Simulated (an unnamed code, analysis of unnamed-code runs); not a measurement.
**Na2MoO4 (Fd-3m): Na_Mo, q = −4**

Aim: the structure, spin and electronic states of Na_Mo in Na2MoO4 (Fd-3m) with charge −4. The model is a cell of 56 host atoms with 1 Mo taken out and 1 Na put in.

Main program and level: unnamed code; plane-wave PAW DFT, PBEsol; relaxation and single points of a defect supercell at fixed charge in a uniform background.

## (1) The structure

The cell holds 56 atoms: 17 Na, 7 Mo and 32 O. Cell: a = 9.086 Å, b = 9.086 Å, c = 9.086 Å, α = 90.0°, β = 90.0°, γ = 90.0°. It derives from Na2MoO4 (space group Fd-3m). Nearest the centre at fractional (0.500, 0.500, 0.500): Na20 at 0.00 Å, O30 at 1.77 Å, O39 at 1.77 Å, O36 at 1.77 Å, O49 at 1.77 Å, O26 at 3.74 Å, O27 at 3.74 Å, O25 at 3.74 Å. The cell carries charge −4.

Screening for the image-charge correction: ε∞ = 2.94, ε0 = 6.43, from a response run on this crystal (DFPT, PBEsol) at that run's own cell.

The cell's shortest repeat is 9.1 Å.

The run is spin-polarised, with the moment locked to 1 μB.

## (2) Relaxation, PBEsol

Random displacements of about 0.05 Å break the site symmetry at the start, so that the relaxation can reach a distorted minimum if there is one. Forces are taken at the zone centre alone. The cell holds 4 electrons more than the neutral one, with a uniform background that keeps it neutral on the whole. The electron count is odd, so at least one spin is unpaired; this run locks the moment at 1 μB.

qm4_M1.relax_smeared/input.yaml reads:

```yaml
crystal:
  lattice:
    - [9.08595436, 0.0, 0.0]
    - [0.0, 9.08595436, 0.0]
    - [0.0, 0.0, 9.08595436]
  atoms:
    - { symbol: Na, position: [0.125, 0.125, 0.125] }
    - { symbol: Na, position: [0.125, 0.625, 0.625] }
    - { symbol: Na, position: [0.625, 0.125, 0.625] }
    - { symbol: Na, position: [0.625, 0.625, 0.125] }
    - { symbol: Na, position: [0.125, 0.375, 0.375] }
    - { symbol: Na, position: [0.125, 0.875, 0.875] }
    - { symbol: Na, position: [0.625, 0.375, 0.875] }
    - { symbol: Na, position: [0.625, 0.875, 0.375] }
    - { symbol: Na, position: [0.375, 0.375, 0.125] }
    - { symbol: Na, position: [0.375, 0.875, 0.625] }
    - { symbol: Na, position: [0.875, 0.375, 0.625] }
    - { symbol: Na, position: [0.875, 0.875, 0.125] }
    - { symbol: Na, position: [0.375, 0.125, 0.375] }
    - { symbol: Na, position: [0.375, 0.625, 0.875] }
    - { symbol: Na, position: [0.875, 0.125, 0.875] }
    - { symbol: Na, position: [0.875, 0.625, 0.375] }
    - { symbol: Mo, position: [0.0, 0.0, 0.5] }
    - { symbol: Mo, position: [0.0, 0.5, 0.0] }
    - { symbol: Mo, position: [0.5, 0.0, 0.0] }
    - { symbol: Mo, position: [0.5, 0.5, 0.5] }
    - { symbol: Mo, position: [0.25, 0.25, 0.75] }
    - { symbol: Mo, position: [0.25, 0.75, 0.25] }
    - { symbol: Mo, position: [0.75, 0.25, 0.25] }
    - { symbol: Mo, position: [0.75, 0.75, 0.75] }
    - { symbol: O, position: [0.36275191, 0.36275191, 0.86275191] }
    - { symbol: O, position: [0.36275191, 0.86275191, 0.36275191] }
    - { symbol: O, position: [0.86275191, 0.36275191, 0.36275191] }
    - { symbol: O, position: [0.86275191, 0.86275191, 0.86275191] }
    - { symbol: O, position: [0.38724809, 0.11275191, 0.11275191] }
    - { symbol: O, position: [0.38724809, 0.61275191, 0.61275191] }
    - { symbol: O, position: [0.88724809, 0.11275191, 0.61275191] }
    - { symbol: O, position: [0.88724809, 0.61275191, 0.11275191] }
    - { symbol: O, position: [0.11275191, 0.11275191, 0.38724809] }
    - { symbol: O, position: [0.11275191, 0.61275191, 0.88724809] }
    - { symbol: O, position: [0.61275191, 0.11275191, 0.88724809] }
    - { symbol: O, position: [0.61275191, 0.61275191, 0.38724809] }
    - { symbol: O, position: [0.11275191, 0.38724809, 0.11275191] }
    - { symbol: O, position: [0.11275191, 0.88724809, 0.61275191] }
    - { symbol: O, position: [0.61275191, 0.38724809, 0.61275191] }
    - { symbol: O, position: [0.61275191, 0.88724809, 0.11275191] }
    - { symbol: O, position: [0.13724809, 0.13724809, 0.86275191] }
    - { symbol: O, position: [0.13724809, 0.63724809, 0.36275191] }
    - { symbol: O, position: [0.63724809, 0.13724809, 0.36275191] }
    - { symbol: O, position: [0.63724809, 0.63724809, 0.86275191] }
    - { symbol: O, position: [0.13724809, 0.36275191, 0.63724809] }
    - { symbol: O, position: [0.13724809, 0.86275191, 0.13724809] }
    - { symbol: O, position: [0.63724809, 0.36275191, 0.13724809] }
    - { symbol: O, position: [0.63724809, 0.86275191, 0.63724809] }
    - { symbol: O, position: [0.38724809, 0.38724809, 0.38724809] }
    - { symbol: O, position: [0.38724809, 0.88724809, 0.88724809] }
    - { symbol: O, position: [0.88724809, 0.38724809, 0.88724809] }
    - { symbol: O, position: [0.88724809, 0.88724809, 0.38724809] }
    - { symbol: O, position: [0.36275191, 0.13724809, 0.63724809] }
    - { symbol: O, position: [0.36275191, 0.63724809, 0.13724809] }
    - { symbol: O, position: [0.86275191, 0.13724809, 0.13724809] }
    - { symbol: O, position: [0.86275191, 0.63724809, 0.63724809] }
  supercell: [1, 1, 1]
  defects: [{ substitution: { at: 19, symbol: Na } }]
total_charge: -4
basis:
  ecutwfc: 420
  xc_grid: 2
hamiltonian:
  xc: pbesol
  pseudopotentials: { kind: paw, paw: { folder: soft_1 }, xc_functional: pbe }
kpoints:
  mp_grid: { grid: [1, 1, 1] }
magnetization:
  spin_polarized: true
  initial_magnetization: 1
  spin_locking: { lock_magnetization: hard }
scf:
  occupations: { method: fermi_dirac, width: 0.01 }
  max_iter: 60
output:
  forces: true
  charged_corrections: { epsilon: 2.94, static_epsilon: 6.43 }
relax:
  f_tol: 0.01
  max_steps: 80
  random_displacement: { amplitude: 0.05, seed: 4205 }
checkpoint:
  write: "../qm4_M1.relax_smeared.run"
  compress: false
  write_wavefunctions: true
  write_every: 100000
```

Started as:

```bash
> dft run input.yaml --threads 4 --pin off --max-ram 7536MiB --backend cpu --events-out ev --progress --plain --runs-dir out
```

Numbers of over 12 decimals in the logs are rounded to 6 here.

The program printed:

```text
[... repeated set-up lines and file paths are left out, and long positions are rounded to six places ...]
Engine: dft, aarch64-unknown-linux-gnu
Pseudopotentials: kind: paw
Pseudopotential: Na, paw, valence charge 9, recommended cutoff 420 eV (normal), soft_1/Na.paw
Pseudopotential: Mo, paw, valence charge 14, recommended cutoff 420 eV (normal), soft_1/Mo.paw
Pseudopotential: O, paw, valence charge 6, recommended cutoff 420 eV (normal), soft_1/O.paw
Functional definition: PBEsol
  exchange = pbesol_x
  correlation = pbesol_c
Crystal: 56 atoms, lattice volume = 750.087 Å³
Basis set: ecut = 420 eV, 14771 PW (Γ), exchange–correlation on 128×128×128 points (8 copies of the dense FFT grid, shifted against one another)
Bands: 280, of which v1, the nominal top of the filled ones, is band 224 counted from 1 (223 counted from 0)
Symmetry: 1 space group operations
k-points: 1
Non-local potential: Na, projectors of the file, l = 0: 3, l = 1: 2, l = 2: 1
Non-local potential: Mo, projectors of the file, l = 0: 3, l = 1: 2, l = 2: 2, l = 3: 1
Non-local potential: O, projectors of the file, l = 0: 2, l = 1: 2, l = 2: 1
PAW form: soft (Blöchl's): semilocal exchange-correlation on the pseudo side does not see the compensation charge
PAW frozen core: Na, regenerated for the run's functional, and the local potential with it (the file was generated under x = pbe(κ = 0.804, μ = 0.219515), c = pbe(β = 0.066725))
PAW frozen core: Mo, regenerated for the run's functional, and the local potential with it (the file was generated under x = pbe(κ = 0.804, μ = 0.219515), c = pbe(β = 0.066725))
PAW frozen core: O, regenerated for the run's functional, and the local potential with it (the file was generated under x = pbe(κ = 0.804, μ = 0.219515), c = pbe(β = 0.066725))
PAW one-centre angular grid: Na, 110 points (default); XC on 64 Gauss nodes
PAW one-centre angular grid: Mo, 590 points (default); XC on 64 Gauss nodes
PAW one-centre angular grid: O, 110 points (default); XC on 64 Gauss nodes
Initial density: superposition of atomic densities (chi_scale 0.1, normalization cell, long waves kept (reshape's long-wave potential 0.33 eV rms))
Starting moments: Σ|m| = 1 μB on 56 of 56 sites
Initial wavefunctions: pseudopotential atomic-orbital guess
Functional: x = pbesol(κ = 0.804, μ = 0.123457), c = pbesol(β = 0.046)
SCF iter   1: F=—  HF=-77301.538639 eV  |F-HF|=—  |Δ(HF+E_count)|=         —  Δρ=5.32e-2 (↑5.30e-2 ↓5.32e-2)  dr2=2.12e2  dr2_m=3.75e-2  M=1.000 μB ∫|m|=1.005 μB  β_m=0.30  ethr=3.10e-3  ⟨swp⟩=6.0  Hψ=2298  notcnv=0  defer=1
preconditioner: auto → Kerker (q_TF=auto, 2.503 Å⁻¹)  [metal: Δε(μ)=0.008 eV  Ē_g=11.815 eV  σ=0.010 eV  W_gap=0.20  n_scr=202 (ndim 8)  ℏωp=21.7 eV  f_vac=0.000  D(μ)=55.77/eV (n_scr^D=618)]
spin=Collinear: Kerker preconditioning applied to the charge; magnetization (m = ρ↑ − ρ↓) channel mixes plain (no charge-response kernel on spin).
SCF iter   2: F=—  HF=-77309.795504 eV  |F-HF|=—  |Δ(HF+E_count)|=    8.26e0  Δρ=3.79e-2 (↑3.79e-2 ↓3.71e-2)  dr2=1.32e2  dr2_m=3.05e-2  M=1.000 μB ∫|m|=1.021 μB  β_m=0.65  ethr=3.10e-3  ⟨swp⟩=3.0  Hψ=1028  notcnv=0  defer=98
SCF iter   3: F=—  HF=-77314.244967 eV  |F-HF|=—  |Δ(HF+E_count)|=    4.45e0  Δρ=1.43e-2 (↑1.42e-2 ↓1.43e-2)  dr2=2.50e1  dr2_m=3.58e-2  M=1.000 μB ∫|m|=1.169 μB  β_m=0.74  ethr=3.10e-3  ⟨swp⟩=8.0  Hψ=1250  notcnv=0  defer=98
SCF iter   4: F=—  HF=-77309.991111 eV  |F-HF|=—  |Δ(HF+E_count)|=    4.25e0  Δρ=8.03e-3 (↑7.74e-3 ↓8.03e-3)  dr2=1.02e1  dr2_m=6.66e-3  M=1.000 μB ∫|m|=1.162 μB  β_m=0.87  ethr=3.10e-3  ⟨swp⟩=2.0  Hψ=658  notcnv=0  defer=98
SCF iter   5: F=—  HF=-77309.354339 eV  |F-HF|=—  |Δ(HF+E_count)|=   6.37e-1  Δρ=4.68e-3 (↑4.40e-3 ↓4.68e-3)  dr2=3.09e0  dr2_m=3.01e-3  M=1.000 μB ∫|m|=1.224 μB  β_m=0.94  ethr=2.27e-3  ⟨swp⟩=2.0  Hψ=850  notcnv=0  defer=98
SCF iter   6: F=—  HF=-77308.925477 eV  |F-HF|=—  |Δ(HF+E_count)|=   4.29e-1  Δρ=3.18e-3 (↑3.18e-3 ↓2.90e-3)  dr2=5.40e-1  dr2_m=7.74e-3  M=1.000 μB ∫|m|=1.551 μB  β_m=0.95  ethr=6.91e-4  ⟨swp⟩=6.0  Hψ=1564  notcnv=0  defer=88
SCF iter   7: F=—  HF=-77308.969247 eV  |F-HF|=—  |Δ(HF+E_count)|=         —  Δρ=3.15e-3 (↑1.59e-3 ↓3.15e-3)  dr2=1.74e-1  dr2_m=2.57e-2  M=1.000 μB ∫|m|=2.183 μB  β_m=0.95  ethr=1.21e-4  ⟨swp⟩=2.0  Hψ=810  notcnv=0  defer=88
SCF iter   8: F=—  HF=-77308.962749 eV  |F-HF|=—  |Δ(HF+E_count)|=   6.50e-3  Δρ=1.00e-3 (↑1.00e-3 ↓9.88e-4)  dr2=5.99e-2  dr2_m=2.10e-3  M=1.000 μB ∫|m|=2.267 μB  β_m=0.98  ethr=3.90e-5  ⟨swp⟩=2.0  Hψ=784  notcnv=0  defer=88
SCF iter   9: F=—  HF=-77308.966723 eV  |F-HF|=—  |Δ(HF+E_count)|=   3.97e-3  Δρ=6.00e-4 (↑5.81e-4 ↓6.00e-4)  dr2=2.79e-2  dr2_m=8.56e-4  M=1.000 μB ∫|m|=2.228 μB  β_m=0.99  ethr=1.34e-5  ⟨swp⟩=2.0  Hψ=868  notcnv=0  defer=88
SCF iter  10: F=—  HF=-77308.963443 eV  |F-HF|=—  |Δ(HF+E_count)|=   3.28e-3  Δρ=6.28e-4 (↑3.14e-4 ↓6.28e-4)  dr2=8.63e-3  dr2_m=9.84e-4  M=1.000 μB ∫|m|=2.353 μB  β_m=0.99  ethr=6.24e-6  ⟨swp⟩=2.0  Hψ=786  notcnv=0  defer=88
SCF iter  11: F=—  HF=-77308.962340 eV  |F-HF|=—  |Δ(HF+E_count)|=   1.10e-3  Δρ=3.33e-4 (↑1.53e-4 ↓3.33e-4)  dr2=1.98e-3  dr2_m=2.09e-4  M=1.000 μB ∫|m|=2.372 μB  β_m=1.00  ethr=1.93e-6  ⟨swp⟩=2.0  Hψ=978  notcnv=0  defer=88
SCF iter  12: F=—  HF=-77308.962409 eV  |F-HF|=—  |Δ(HF+E_count)|=   6.87e-5  Δρ=2.82e-4 (↑1.19e-4 ↓2.82e-4)  dr2=1.39e-3  dr2_m=1.76e-4  M=1.000 μB ∫|m|=2.337 μB  β_m=1.00  ethr=4.42e-7  ⟨swp⟩=2.0  Hψ=954  notcnv=0  defer=88
SCF iter  13: F=—  HF=-77308.962309 eV  |F-HF|=—  |Δ(HF+E_count)|=   1.00e-4  Δρ=1.39e-4 (↑8.19e-5 ↓1.39e-4)  dr2=3.37e-4  dr2_m=2.67e-5  M=1.000 μB ∫|m|=2.350 μB  β_m=0.98  ethr=3.10e-7  ⟨swp⟩=2.0  Hψ=961  notcnv=0  defer=88
SCF iter  14: F=—  HF=-77308.962308 eV  |F-HF|=—  |Δ(HF+E_count)|=   9.42e-7  Δρ=1.55e-4 (↑4.83e-5 ↓1.55e-4)  dr2=1.44e-4  dr2_m=5.66e-5  M=1.000 μB ∫|m|=2.355 μB  β_m=0.99  ethr=7.54e-8  ⟨swp⟩=2.0  Hψ=962  notcnv=0  defer=88
SCF iter  15: F=—  HF=-77308.962331 eV  |F-HF|=—  |Δ(HF+E_count)|=   2.33e-5  Δρ=1.21e-4 (↑3.50e-5 ↓1.21e-4)  dr2=8.61e-5  dr2_m=3.09e-5  M=1.000 μB ∫|m|=2.352 μB  β_m=0.99  ethr=3.21e-8  ⟨swp⟩=2.5  Hψ=979  notcnv=0  defer=88
SCF iter  16: F=—  HF=-77308.962341 eV  |F-HF|=—  |Δ(HF+E_count)|=   9.52e-6  Δρ=8.99e-5 (↑2.21e-5 ↓8.99e-5)  dr2=4.82e-5  dr2_m=1.60e-5  M=1.000 μB ∫|m|=2.353 μB  β_m=1.00  ethr=1.93e-8  ⟨swp⟩=2.0  Hψ=767  notcnv=0  defer=88
SCF iter  17: F=—  HF=-77308.962345 eV  |F-HF|=—  |Δ(HF+E_count)|=   4.66e-6  Δρ=7.66e-5 (↑1.74e-5 ↓7.66e-5)  dr2=3.03e-5  dr2_m=1.15e-5  M=1.000 μB ∫|m|=2.354 μB  β_m=1.00  ethr=1.08e-8  ⟨swp⟩=2.0  Hψ=962  notcnv=0  defer=88
[...]
SCF iter   2: F=—  HF=-77315.919025 eV  |F-HF|=—  |Δ(HF+E_count)|=   1.55e-3  Δρ=1.38e-4 (↑8.06e-5 ↓1.38e-4)  dr2=1.90e-4  dr2_m=2.60e-5  M=1.000 μB ∫|m|=1.185 μB  β_m=0.65  ethr=2.14e-7  ⟨swp⟩=2.0  Hψ=755  notcnv=0  defer=90
SCF iter   3: F=—  HF=-77315.918992 eV  |F-HF|=—  |Δ(HF+E_count)|=   3.29e-5  Δρ=7.02e-5 (↑2.95e-5 ↓7.02e-5)  dr2=2.40e-5  dr2_m=1.09e-5  M=1.000 μB ∫|m|=1.185 μB  β_m=0.73  ethr=4.24e-8  ⟨swp⟩=2.0  Hψ=894  notcnv=0  defer=90
SCF iter   4: F=—  HF=-77315.918992 eV  |F-HF|=—  |Δ(HF+E_count)|=   7.95e-7  Δρ=4.49e-5 (↑9.64e-6 ↓4.49e-5)  dr2=7.88e-6  dr2_m=4.37e-6  M=1.000 μB ∫|m|=1.185 μB  β_m=0.87  ethr=5.38e-9  ⟨swp⟩=2.0  Hψ=760  notcnv=0  defer=90
SCF iter   5: F=—  HF=-77315.918993 eV  |F-HF|=—  |Δ(HF+E_count)|=   1.32e-6  Δρ=2.71e-5 (↑5.47e-6 ↓2.71e-5)  dr2=5.19e-6  dr2_m=1.41e-6  M=1.000 μB ∫|m|=1.185 μB  β_m=0.93  ethr=1.76e-9  ⟨swp⟩=2.0  Hψ=871  notcnv=0  defer=90
SCF iter   6: F=—  HF=-77315.918994 eV  |F-HF|=—  |Δ(HF+E_count)|=   6.90e-7  Δρ=1.21e-5 (↑7.01e-6 ↓1.21e-5)  dr2=1.03e-6  dr2_m=2.95e-7  M=1.000 μB ∫|m|=1.185 μB  β_m=0.97  ethr=1.16e-9  ⟨swp⟩=2.0  Hψ=760  notcnv=0  defer=90
SCF iter   7: F=—  HF=-77315.918994 eV  |F-HF|=—  |Δ(HF+E_count)|=   3.16e-7  Δρ=1.34e-5 (↑5.59e-6 ↓1.34e-5)  dr2=1.63e-6  dr2_m=3.81e-7  M=1.000 μB ∫|m|=1.185 μB  β_m=0.86  ethr=2.30e-10  ⟨swp⟩=2.0  Hψ=838  notcnv=0  defer=90
SCF iter   8: F=—  HF=-77315.918994 eV  |F-HF|=—  |Δ(HF+E_count)|=   7.49e-8  Δρ=5.14e-6 (↑1.10e-6 ↓5.14e-6)  dr2=1.55e-7  dr2_m=5.30e-8  M=1.000 μB ∫|m|=1.185 μB  β_m=0.93  ethr=2.30e-10  ⟨swp⟩=2.0  Hψ=780  notcnv=0  defer=90
SCF iter   9: F=—  HF=-77315.918994 eV  |F-HF|=—  |Δ(HF+E_count)|=   3.39e-8  Δρ=3.50e-6 (↑9.95e-7 ↓3.50e-6)  dr2=6.84e-8  dr2_m=2.55e-8  M=1.000 μB ∫|m|=1.185 μB  β_m=0.97  ethr=3.47e-11  ⟨swp⟩=2.0  Hψ=822  notcnv=0  defer=90
SCF iter  10: F=—  HF=-77315.918994 eV  |F-HF|=—  |Δ(HF+E_count)|=   1.59e-8  Δρ=2.06e-6 (↑8.24e-7 ↓2.06e-6)  dr2=2.75e-8  dr2_m=7.88e-9  M=1.000 μB ∫|m|=1.185 μB  β_m=0.98  ethr=1.53e-11  ⟨swp⟩=2.0  Hψ=760  notcnv=0  defer=90
SCF iter  11: F=—  HF=-77315.918994 eV  |F-HF|=—  |Δ(HF+E_count)|=   6.21e-9  Δρ=1.38e-6 (↑7.95e-7 ↓1.38e-6)  dr2=1.90e-8  dr2_m=3.20e-9  M=1.000 μB ∫|m|=1.185 μB  β_m=0.87  ethr=6.16e-12  ⟨swp⟩=2.0  Hψ=831  notcnv=0  defer=90
SCF iter  12: F=—  HF=-77315.918994 eV  |F-HF|=—  |Δ(HF+E_count)|=   2.11e-9  Δρ=6.30e-7 (↑2.12e-7 ↓6.30e-7)  dr2=3.36e-9  dr2_m=7.76e-10  M=1.000 μB ∫|m|=1.185 μB  β_m=0.94  ethr=4.25e-12  ⟨swp⟩=2.0  Hψ=760  notcnv=0  defer=90
SCF iter  13: F=-77315.918994 eV  HF=-77315.918994 eV  |F-HF|=2.67e-8  |Δ(HF+E_count)|=  9.31e-10  Δρ=1.63e-6 (↑1.55e-7 ↓1.63e-6)  dr2=3.20e-8  dr2_m=4.49e-9  M=1.000 μB ∫|m|=1.185 μB  ethr=1.00e-12  ⟨swp⟩=1.0  Hψ=1328  notcnv=0
SCF 9 converged in 13 iterations: F = -77315.918994 eV  dr2 = 3.20e-8
relax step   9: F+E_penalty+E_count = -77315.91899403 eV  Δ(F+E_penalty+E_count) = -2.434e-4 eV  max|allowed force component| = 1.059e-3 eV/Å  Δτ_max = 0.0045 Å  (13 SCF iters, accepted)
NSCF: frozen V_eff on 1 k-points
the band table was solved once a step of the walk had ended and its energy, with any forces and stress, was formed, with the checks that follow a solve (2096 applications of the Hamiltonian). They found nothing against the state; [...]
SCF converged after 13 iterations
Stability checked in part: among states of this total moment the steps that led to this state did not find it unstable. No probe was made; neither looks for a lower state of another moment (fixed_total_moment; see scf.lower_state_search)
Magnetization: 1.0000 μB (224.0000 up, 223.0000 down)
Absolute magnetization: 1.1859 μB (∫|ρ↑−ρ↓|, with the PAW one-centre terms)
Spin contamination: 0.0103 ħ² per cell (⟨S²⟩ above its minimum at these occupations)
Per-site moments (μB) at R_I (Å): [(-0.000111877, 0.962739), (0.00102314, 0.863303), (0.00100446, 0.865077), [... 53 left out ...]
Free energy (F): -77315.918994 eV
Harris-Foulkes:  -77315.918994 eV  (|F-HF|=2.67e-8)
Internal energy: -77315.903641 eV  (E = F + TS)
E sigma→0 (E₀):  -77315.911318 eV
Entropy (-TS):   -0.015353 eV (-0.274 meV/atom)
Fermi energy:    6.824026 (↑ 7.168763, ↓ 6.824026) eV
--- Per-component energies (eV) ---
  E_band       = -5592.416114
  E_kinetic    = 10299.766858
  E_local      = -44507.041475  (includes V_loc(G=0)·N_el)
  E_nonlocal   = 7472.322014
  E_hartree    = 15282.355103
  E_xc         = -4133.869053
  E_vxc        = -5270.124466  (∫ρ·V_xc dr)
  E_paw        = -31908.459560  (= ΣΔE_a)
  E_vpaw       = -4152.074933  (= ΣTr[D̂ρ^β])
  E_aug_tail   = 0.025371  (compensation charges beyond the density's cutoff)
  E_ewald      = -29824.527008
  E_core_change = 3.524108  (= ΣΔE_core)
  E_smearing   = -0.015353  (= −TS)
  E_closure    = 0.000000  (closes the sum)
  E_deformation_potential = -54.394766  (in the stress; not in F)
  Σ components = -77315.918994   (vs F -77315.918994, Δ=0.00e0)
--- Forces (eV/Å), atoms counted from 1 ---
  atom   1  Na    -0.00009633    -0.00030362    -0.00010654
  atom   2  Na    -0.00042456     0.00022361    -0.00005354
  [... 17 atoms left out ...]
  atom  20  Na     0.00047773     0.00009951     0.00000972
  [... 4 atoms left out ...]
  atom  25  O      0.00022312    -0.00007422     0.00040070
  atom  26  O     -0.00030877    -0.00017365     0.00053162
  atom  27  O     -0.00015158     0.00013199     0.00011154
  [... 2 atoms left out ...]
  atom  30  O     -0.00034867     0.00075776    -0.00034914
  [... 5 atoms left out ...]
  atom  36  O      0.00105916     0.00013560     0.00031549
  [... 2 atoms left out ...]
  atom  39  O      0.00045788    -0.00057269    -0.00025882
  [... 3 atoms left out ...]
  atom  43  O      0.00006784     0.00038470     0.00014007
  [... 4 atoms left out ...]
  atom  48  O     -0.00001678     0.00014090    -0.00014208
  atom  49  O     -0.00061424     0.00002917     0.00017308
  [... 7 atoms left out ...]
  max |Σ_I F_I| component: 2.45e-5 eV/Å
--- Charged-cell corrections in eV (Makov–Payne, q = -4.000 e, ε = 6.430) ---
  F (periodic)     = -77315.918994  (uncorrected; the corrections below are reported, never added to it)
  E_corr1          = +5.594550  (monopole, q²α_M/2εL)
  F Makov-Payne    = -77310.324444  (F + E_corr1; no measured alignment; for a localised charge, not one spread in a band: unchecked)
  no potential alignment in this run, which stands beside a crystal: run the host's input off dft write-host-input, and read the two finished runs by dft place-levels (neither reads a slab, a wire or a sheet, whose cell leaves a vacuum)
--- Band table (eV) ---
  k-point 0 ↑: bands = ["-56.9311", "-56.9311", "-56.9311", "-56.9310", [... 272 left out ...] "13.8255", "13.8256", "14.0660", "14.2716"]
  k-point 0 ↓: bands = ["-56.9341", "-56.9341", "-56.9341", "-56.9340", [... 272 left out ...] "13.8358", "13.8359", "14.0699", "14.2879"]
--- Relaxed structure (9 steps of the walk, 9 accepted, 0 SCFs on fresh bases) ---
  F+E_penalty+E_count = -77315.91899403 eV   max|allowed force component| = 1.059e-3 eV/Å
  atoms:
    - { symbol: Na, position: [0.130493, 0.130069, 0.130549] }
    - { symbol: Na, position: [0.129478, 0.621980, 0.622489] }
    [... 17 atoms left out ...]
    - { symbol: Na, position: [0.500112, 0.499692, 0.500190] }
    [... 4 atoms left out ...]
    - { symbol: O, position: [0.356278, 0.355058, 0.873002] }
    - { symbol: O, position: [0.356303, 0.872523, 0.355531] }
    - { symbol: O, position: [0.872282, 0.355301, 0.355809] }
    [... 2 atoms left out ...]
    - { symbol: O, position: [0.358476, 0.639527, 0.640048] }
    [... 5 atoms left out ...]
    - { symbol: O, position: [0.641784, 0.639529, 0.360354] }
    [... 2 atoms left out ...]
    - { symbol: O, position: [0.641792, 0.359884, 0.640045] }
    [... 3 atoms left out ...]
    - { symbol: O, position: [0.643983, 0.126872, 0.355541] }
    [... 4 atoms left out ...]
    - { symbol: O, position: [0.643987, 0.872510, 0.644850] }
    - { symbol: O, position: [0.358473, 0.359844, 0.360350] }
    [... 7 atoms left out ...]
```

Wall time 3.2 min (4 threads of Arm Neoverse V2, shared host); peak memory 1.5 GiB; 12 min of CPU time.

(Part 1 of 2 ends here.)

[Logs are printed without paths, hosts, clocks, repeated set-up lines and the standing remarks that a program may print on its own settings, such as how far it seeks lower states.]

[Hosts, paths, dates, database ids (printed as entryN), source tags and the programs' standing remarks are cut or masked in the printed files.]

[A defect's name tells the site on which it was built; relaxed atoms can leave that site.]

[For some hosts the program warned that the k-mesh of the response run may be too coarse for force constants and the static dielectric constant; such warnings are not shown here.]
